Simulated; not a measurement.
# La2Fe2Se2O3: how far a computed U hangs on its recipe

Linear response gives U from how a shell's filling answers a small shift of its potential. The runs below do this for La2Fe2Se2O3.

Program: an electronic-structure code. Level of theory: functionals named at each step; plane waves, collinear spin, no spin–orbit coupling. Results are calculated unless marked as measured.

Report form: the programs' logs are mostly left out.

In doubt: warnings of the run leave room for a lower electronic state (in some of the runs), so energies may not be the lowest and differences between runs may mislead.

## (1) The structure

Symmetry: I4/mmm, No. 139, tetragonal system. The conventional cell has a = 4.122 Å, b = 4.122 Å, c = 18.979 Å, α = 90.00°, β = 90.00°, γ = 90.00°. Nearest to La lie 4 O at 2.39 Å and 4 Se at 3.36 Å. Nearest to Fe lie 2 O at 2.06 Å and 4 Se at 2.77 Å. Nearest to Se lie 4 Fe at 2.77 Å and 4 La at 3.36 Å. Nearest to O lie 4 Fe at 2.06 Å. Nearest to O lie 4 La at 2.39 Å. Farther neighbours and most contacts between anions are not listed.

Structure file:

```cif
data_structure
_symmetry_space_group_name_H-M 'I4/mmm'
_symmetry_Int_Tables_number 139
_cell_length_a 4.1217
_cell_length_b 4.1217
_cell_length_c 18.9790
_cell_angle_alpha 90.000
_cell_angle_beta 90.000
_cell_angle_gamma 90.000
_cell_volume 322.42
loop_
_atom_site_label
_atom_site_type_symbol
_atom_site_symmetry_multiplicity
_atom_site_Wyckoff_symbol
_atom_site_fract_x
_atom_site_fract_y
_atom_site_fract_z
_atom_site_occupancy
La1 La 4 e 0.00000 0.00000 0.31367 1
Fe1 Fe 4 c 0.50000 0.00000 0.00000 1
Se1 Se 4 e 0.50000 0.50000 0.40215 1
O1 O 2 b 0.50000 0.50000 0.00000 1
O2 O 4 d 0.50000 0.00000 0.25000 1
```

The cell comes from a database of computed structures, and need not be the one that the compound takes in experiment.

## (2) Choosing the state

The response depends on the magnetic state, so a state is chosen first, with a typed U.

2 starts were run under PBE with U = 4.59 eV on Fe d; the lowest per atom is taken, and its run is shown. Energies are taken at zero occupation width.

input.yaml

```yaml
crystal:
  lattice:
    - [-2.060832006, 2.060832006, 9.489493514]
    - [2.060832006, -2.060832006, 9.489493514]
    - [2.060832006, 2.060832006, -9.489493514]
  atoms:
    - { symbol: La, position: [0.3136675, 0.3136675, 0.0] }
    - { symbol: La, position: [0.6863325, 0.6863325, 0.0] }
    - { symbol: Fe, position: [0.0, 0.5, 0.5], spin: 4.0 }
    - { symbol: Fe, position: [0.5, 0.0, 0.5], spin: -4.0 }
    - { symbol: Se, position: [0.902149, 0.902149, 0.0] }
    - { symbol: Se, position: [0.097851, 0.097851, 0.0] }
    - { symbol: O, position: [0.5, 0.5, 0.0] }
    - { symbol: O, position: [0.25, 0.75, 0.5] }
    - { symbol: O, position: [0.75, 0.25, 0.5] }
magnetization:
  spin_polarized: true
kpoints:
  mp_grid: { grid: [9, 9, 9] }
hamiltonian:
  xc: pbe
  hubbard: { sites: [{ species: Fe, l: d, u_eff: 4.59 }] }
scf:
  occupations: { method: fermi_dirac, width: 0.05 }
output:
  eigenvalues: true
  write_density: true
  write_potential: true
  elf: true
  volumetric_format: npy
```

The run is started by

```console
dft run input.yaml --threads 4 --pin off --max-ram 9216MiB --backend cpu --events-out ev --progress --plain --runs-dir out
```

It took 3.6 min on 4 threads of Arm Neoverse V1, shared host; peak memory 3.6 GiB.

```tsv
start	atoms	final state	energy (meV an atom)
parallel ++	9	ferromagnetic	11.6
compensated +−	9	antiferromagnetic	0.0
```

Spin moment in the sphere by atom:

```tsv
atom	spin moment in the sphere (μB)
La1	0.00
La2	0.00
Fe3	3.32
Fe4	-3.32
Se5	0.00
Se6	0.00
O7	0.00
O8	0.00
O9	0.00
```

Spin density of the compensated +− start:

Spin density in the ac plane of the conventional cell at fractional y = 0.000, with atoms of La and Fe and Se and O within 0.2 Å of it.

Ten even steps from '0' (-4.1 e/Å³) to '9' (4.0 e/Å³), each cell a mean:
```
55555577655555
55555555555555
55555555555555
55555555555555
55555555555555
55555555555555
55555555555555
55555555555555
55555555555555
55555555555555
55555455455555
55554300244555
55554422344555
55555555555555
55555555555555
55555555555555
55555555555555
55555555555555
55555555555555
55555555555555
55555555555555
55555555555555
55555555555555
55555689755555
```
Columns run along a (4.1 Å), rows up along c (19.0 Å), edges of the conventional cell, whose origin can differ from the input's. Atoms in or near the plane, at fractional coordinates: La at (0.00, 0.31), La at (0.00, 0.69), Fe at (0.50, 0.00), Fe at (0.50, 0.50), Se at (0.00, 0.90), Se at (0.00, 0.10), O at (0.00, 0.50), O at (0.50, 0.25), O at (0.50, 0.75).

## (3) PBE, one cell

The cheapest recipe shifts the site in the one cell.

input.yaml

```yaml
crystal:
  lattice:
    - [-2.060832006, 2.060832006, 9.489493514]
    - [2.060832006, -2.060832006, 9.489493514]
    - [2.060832006, 2.060832006, -9.489493514]
  atoms:
    - { symbol: La, position: [0.3136675, 0.3136675, 0.0] }
    - { symbol: La, position: [0.6863325, 0.6863325, 0.0] }
    - { symbol: Fe, position: [0.0, 0.5, 0.5], spin: 3.7 }
    - { symbol: Fe, position: [0.5, 0.0, 0.5], spin: -3.7 }
    - { symbol: Se, position: [0.902149, 0.902149, 0.0] }
    - { symbol: Se, position: [0.097851, 0.097851, 0.0] }
    - { symbol: O, position: [0.5, 0.5, 0.0] }
    - { symbol: O, position: [0.25, 0.75, 0.5] }
    - { symbol: O, position: [0.75, 0.25, 0.5] }
magnetization:
  spin_polarized: true
kpoints:
  mp_grid: { grid: [6, 6, 6] }
hamiltonian:
  xc: pbe
  hubbard: { sites: [{ species: Fe, l: d, u_eff: linear-response }] }
scf:
  occupations: { method: fermi_dirac, width: 0.05 }
output:
  eigenvalues: true
```

The job ended after 3.5 min (4 threads; peak memory 3.8 GiB; 14 min of CPU time).

Site by site:

```tsv
site	electrons	χ₀ (1/eV)	χ (1/eV)	U (eV)
Fe3	6.468	-0.7263	-0.1491	5.22
Fe4	6.468	-0.7263	-0.1491	5.22
```

For Fe3 the on-site elements alone give 1/χ₀ − 1/χ = 5.33 eV, the inverses of the full matrices 4.71 eV, and the program reports 5.22 eV, after an interpolation towards a dense mesh that it makes on unshifted meshes and on single cells of several shells. The state, moments and gap printed next belong to the closing SCF at this U.

Read from the output:

* magnetization: 0 μB
* final state: antiferromagnetic
* largest moment: 3.344 μB

U on Fe is 5.22 eV. All images of the site are shifted together here, so the value is not converged.

## (4) PBE, q-mesh 2×2×2

A mesh of wavevectors stands for a supercell in which the shifted site is farther from its images.

Changes to input.yaml since step 3:

```diff
@@ -21,3 +21,5 @@
   xc: pbe
-  hubbard: { sites: [{ species: Fe, l: d, u_eff: linear-response }] }
+  hubbard:
+    sites: [{ species: Fe, l: d, u_eff: linear-response }]
+    lr: { qmesh: [2, 2, 2] }
 scf:
```

The job ended after 14 min (4 threads; peak memory 3.8 GiB; 54 min of CPU time).

The response of each shell:

```tsv
site	electrons	χ₀ (1/eV)	χ (1/eV)	U (eV)
Fe3	6.468	-0.8726	-0.1567	5.26
Fe4	6.468	-0.8726	-0.1567	5.26
```

For Fe3 the on-site elements alone give 1/χ₀ − 1/χ = 5.24 eV, the inverses of the full matrices 5.17 eV, and the program reports 5.26 eV, after an interpolation towards a dense mesh that it makes on unshifted meshes and on single cells of several shells. The state, moments and gap printed next belong to the closing SCF at this U.

This step gave:

* magnetization: 0 μB
* final state: antiferromagnetic
* largest moment: 3.345 μB

U on Fe is 5.26 eV here against 5.22 eV (+0.7 %) in the run that differs in the way the response is sampled alone (PBE, one cell), at 3.9 times its CPU time.

## (5) PBE, one cell

This input is changed on purpose, to see how the response run answers a poor choice.

Changes to input.yaml since step 4:

```diff
@@ -18,3 +18,3 @@
 kpoints:
-  mp_grid: { grid: [6, 6, 6] }
+  mp_grid: { grid: [9, 9, 9] }
 hamiltonian:
@@ -23,5 +23,6 @@
     sites: [{ species: Fe, l: d, u_eff: linear-response }]
-    lr: { qmesh: [2, 2, 2] }
+    lr: { d_alpha: 2.0 }
 scf:
   occupations: { method: fermi_dirac, width: 0.05 }
+  max_iter: 100
 output:
```

The job ended after 6.5 min (4 threads; peak memory 3 GiB).

The run stopped without converging, so none of its numbers is a property of the system.

The program's message: “Error: linear-response U: the SCF of the response to a perturbation of +hamiltonian.hubbard.lr.d_alpha on site 2 (counted from 0, in the cell solved) was refused because its site moments do not match …”

The fault put into the input: a perturbation far outside the linear range.

## (6) PBE, shifted q-mesh 2×2×2

A mesh of wavevectors stands for a supercell in which the shifted site is farther from its images; shifted off q = 0, it leaves out the wavevector at which all images move together.

Changes to input.yaml since step 5:

```diff
@@ -18,3 +18,3 @@
 kpoints:
-  mp_grid: { grid: [9, 9, 9] }
+  mp_grid: { grid: [8, 8, 8] }
 hamiltonian:
@@ -23,6 +23,5 @@
     sites: [{ species: Fe, l: d, u_eff: linear-response }]
-    lr: { d_alpha: 2.0 }
+    lr: { qmesh: [2, 2, 2], qmesh_shift: [0.5, 0.5, 0.5] }
 scf:
   occupations: { method: fermi_dirac, width: 0.05 }
-  max_iter: 100
 output:
```

It took 11 min on 4 threads; peak memory 6.4 GiB.

The run was stopped unfinished when the time set aside for it ran out, so what it printed is not taken as a result.

## (7) PBE, one cell, self-consistent

The one-shot value comes from a state without U, which may be far from the corrected one. Cycling feeds each U back until it stands.

Changes to input.yaml since step 6:

```diff
@@ -18,3 +18,3 @@
 kpoints:
-  mp_grid: { grid: [8, 8, 8] }
+  mp_grid: { grid: [6, 6, 6] }
 hamiltonian:
@@ -22,4 +22,4 @@
   hubbard:
-    sites: [{ species: Fe, l: d, u_eff: linear-response }]
-    lr: { qmesh: [2, 2, 2], qmesh_shift: [0.5, 0.5, 0.5] }
+    sites: [{ species: Fe, l: d, u_eff: self-consistent }]
+    lr: { max_cycles: 12 }
 scf:
```

It took 7.2 min on 4 threads; peak memory 3.8 GiB.

U by cycle:

```tsv
cycle	U put in (eV)	largest change (eV)
1	0	5.2
2	5.22	0.70
3	4.53	0.066
4	4.59	0.0066
```

Bare and screened response, and U:

```tsv
site	electrons	χ₀ (1/eV)	χ (1/eV)	U (eV)
Fe3	6.299	-0.1153	-0.07544	4.59
Fe4	6.299	-0.1153	-0.07544	4.59
```

For Fe3 the on-site elements alone give 1/χ₀ − 1/χ = 4.58 eV, the inverses of the full matrices 4.59 eV, and the program reports 4.59 eV. The state, moments and gap printed next belong to the closing SCF at this U.

Numbers from this step:

| Item | Value |
| --- | --- |
| magnetization | 0 μB |
| final state | antiferromagnetic |
| largest moment | 3.324 μB |

U on Fe is 4.59 eV here against 5.22 eV (-12 %) in the run that differs in self-consistency alone (PBE, one cell), at 2.1 times its CPU time. Both come from one cell, whose images are shifted too.

## (8) Side by side

4 further runs (PBE, q-mesh 2×2×2, with V, PBE, q-mesh 2×2×2, with ligand U, PBE, q-mesh 2×2×2, all-electron-atomic projectors and PBE, q-mesh 2×2×2, atomic projectors, atomic projectors, SCF threshold 1e-05 eV) did not converge, ran out of time or were refused, and are not shown.

```tsv
run	k-mesh	state of the response	U(Fe) (eV)	largest moment at that U (μB)	CPU time
PBE, one cell	6×6×6	chosen order	5.22	3.34	14 min
PBE, q-mesh 2×2×2	6×6×6	chosen order	5.26	3.35	54 min
PBE, one cell, self-consistent	6×6×6	chosen order	4.59	3.32	28 min
```

## (9) Summary of results

| Property | Result |
| --- | --- |
| U(Fe), one-shot value on the finest mesh | 5.26 eV |
| U(Fe), self-consistent (one cell) | 4.59 eV |
| range of U(Fe) over these recipes | 4.59 to 5.26 eV |

Linear response puts U for Fe in La2Fe2Se2O3 at 5.3 eV (PBE, q-mesh 2×2×2), and the recipes tried spread from 4.6 to 5.3 eV. The cheapest one-shot value (PBE, one cell) is 5.22 eV and that on the finest mesh (PBE, q-mesh 2×2×2) 5.26 eV, -0.7 % apart, at 3.9 times the CPU time. Iterating U to self-consistency took 4 cycles and ends at 4.59 eV, against 5.22 eV in one shot on the same sampling. The magnetic states on which the responses were measured: chosen order; 2 starts finished among the 2 run to choose the order.

[Logs and program files are shortened in this print: banners, set-up blocks, solver, clock and traceback lines can be left out without a mark of their own.]

[Logs are printed without paths, hosts, clocks, repeated set-up lines and the standing remarks that a program may print on its own settings, such as how far it seeks lower states.]

[Hosts, paths, dates, database ids (printed as entryN), source tags and the programs' standing remarks are cut or masked in the printed files.]

[Where a cell is said to come from a database of computed structures, the database is the Materials Project.]
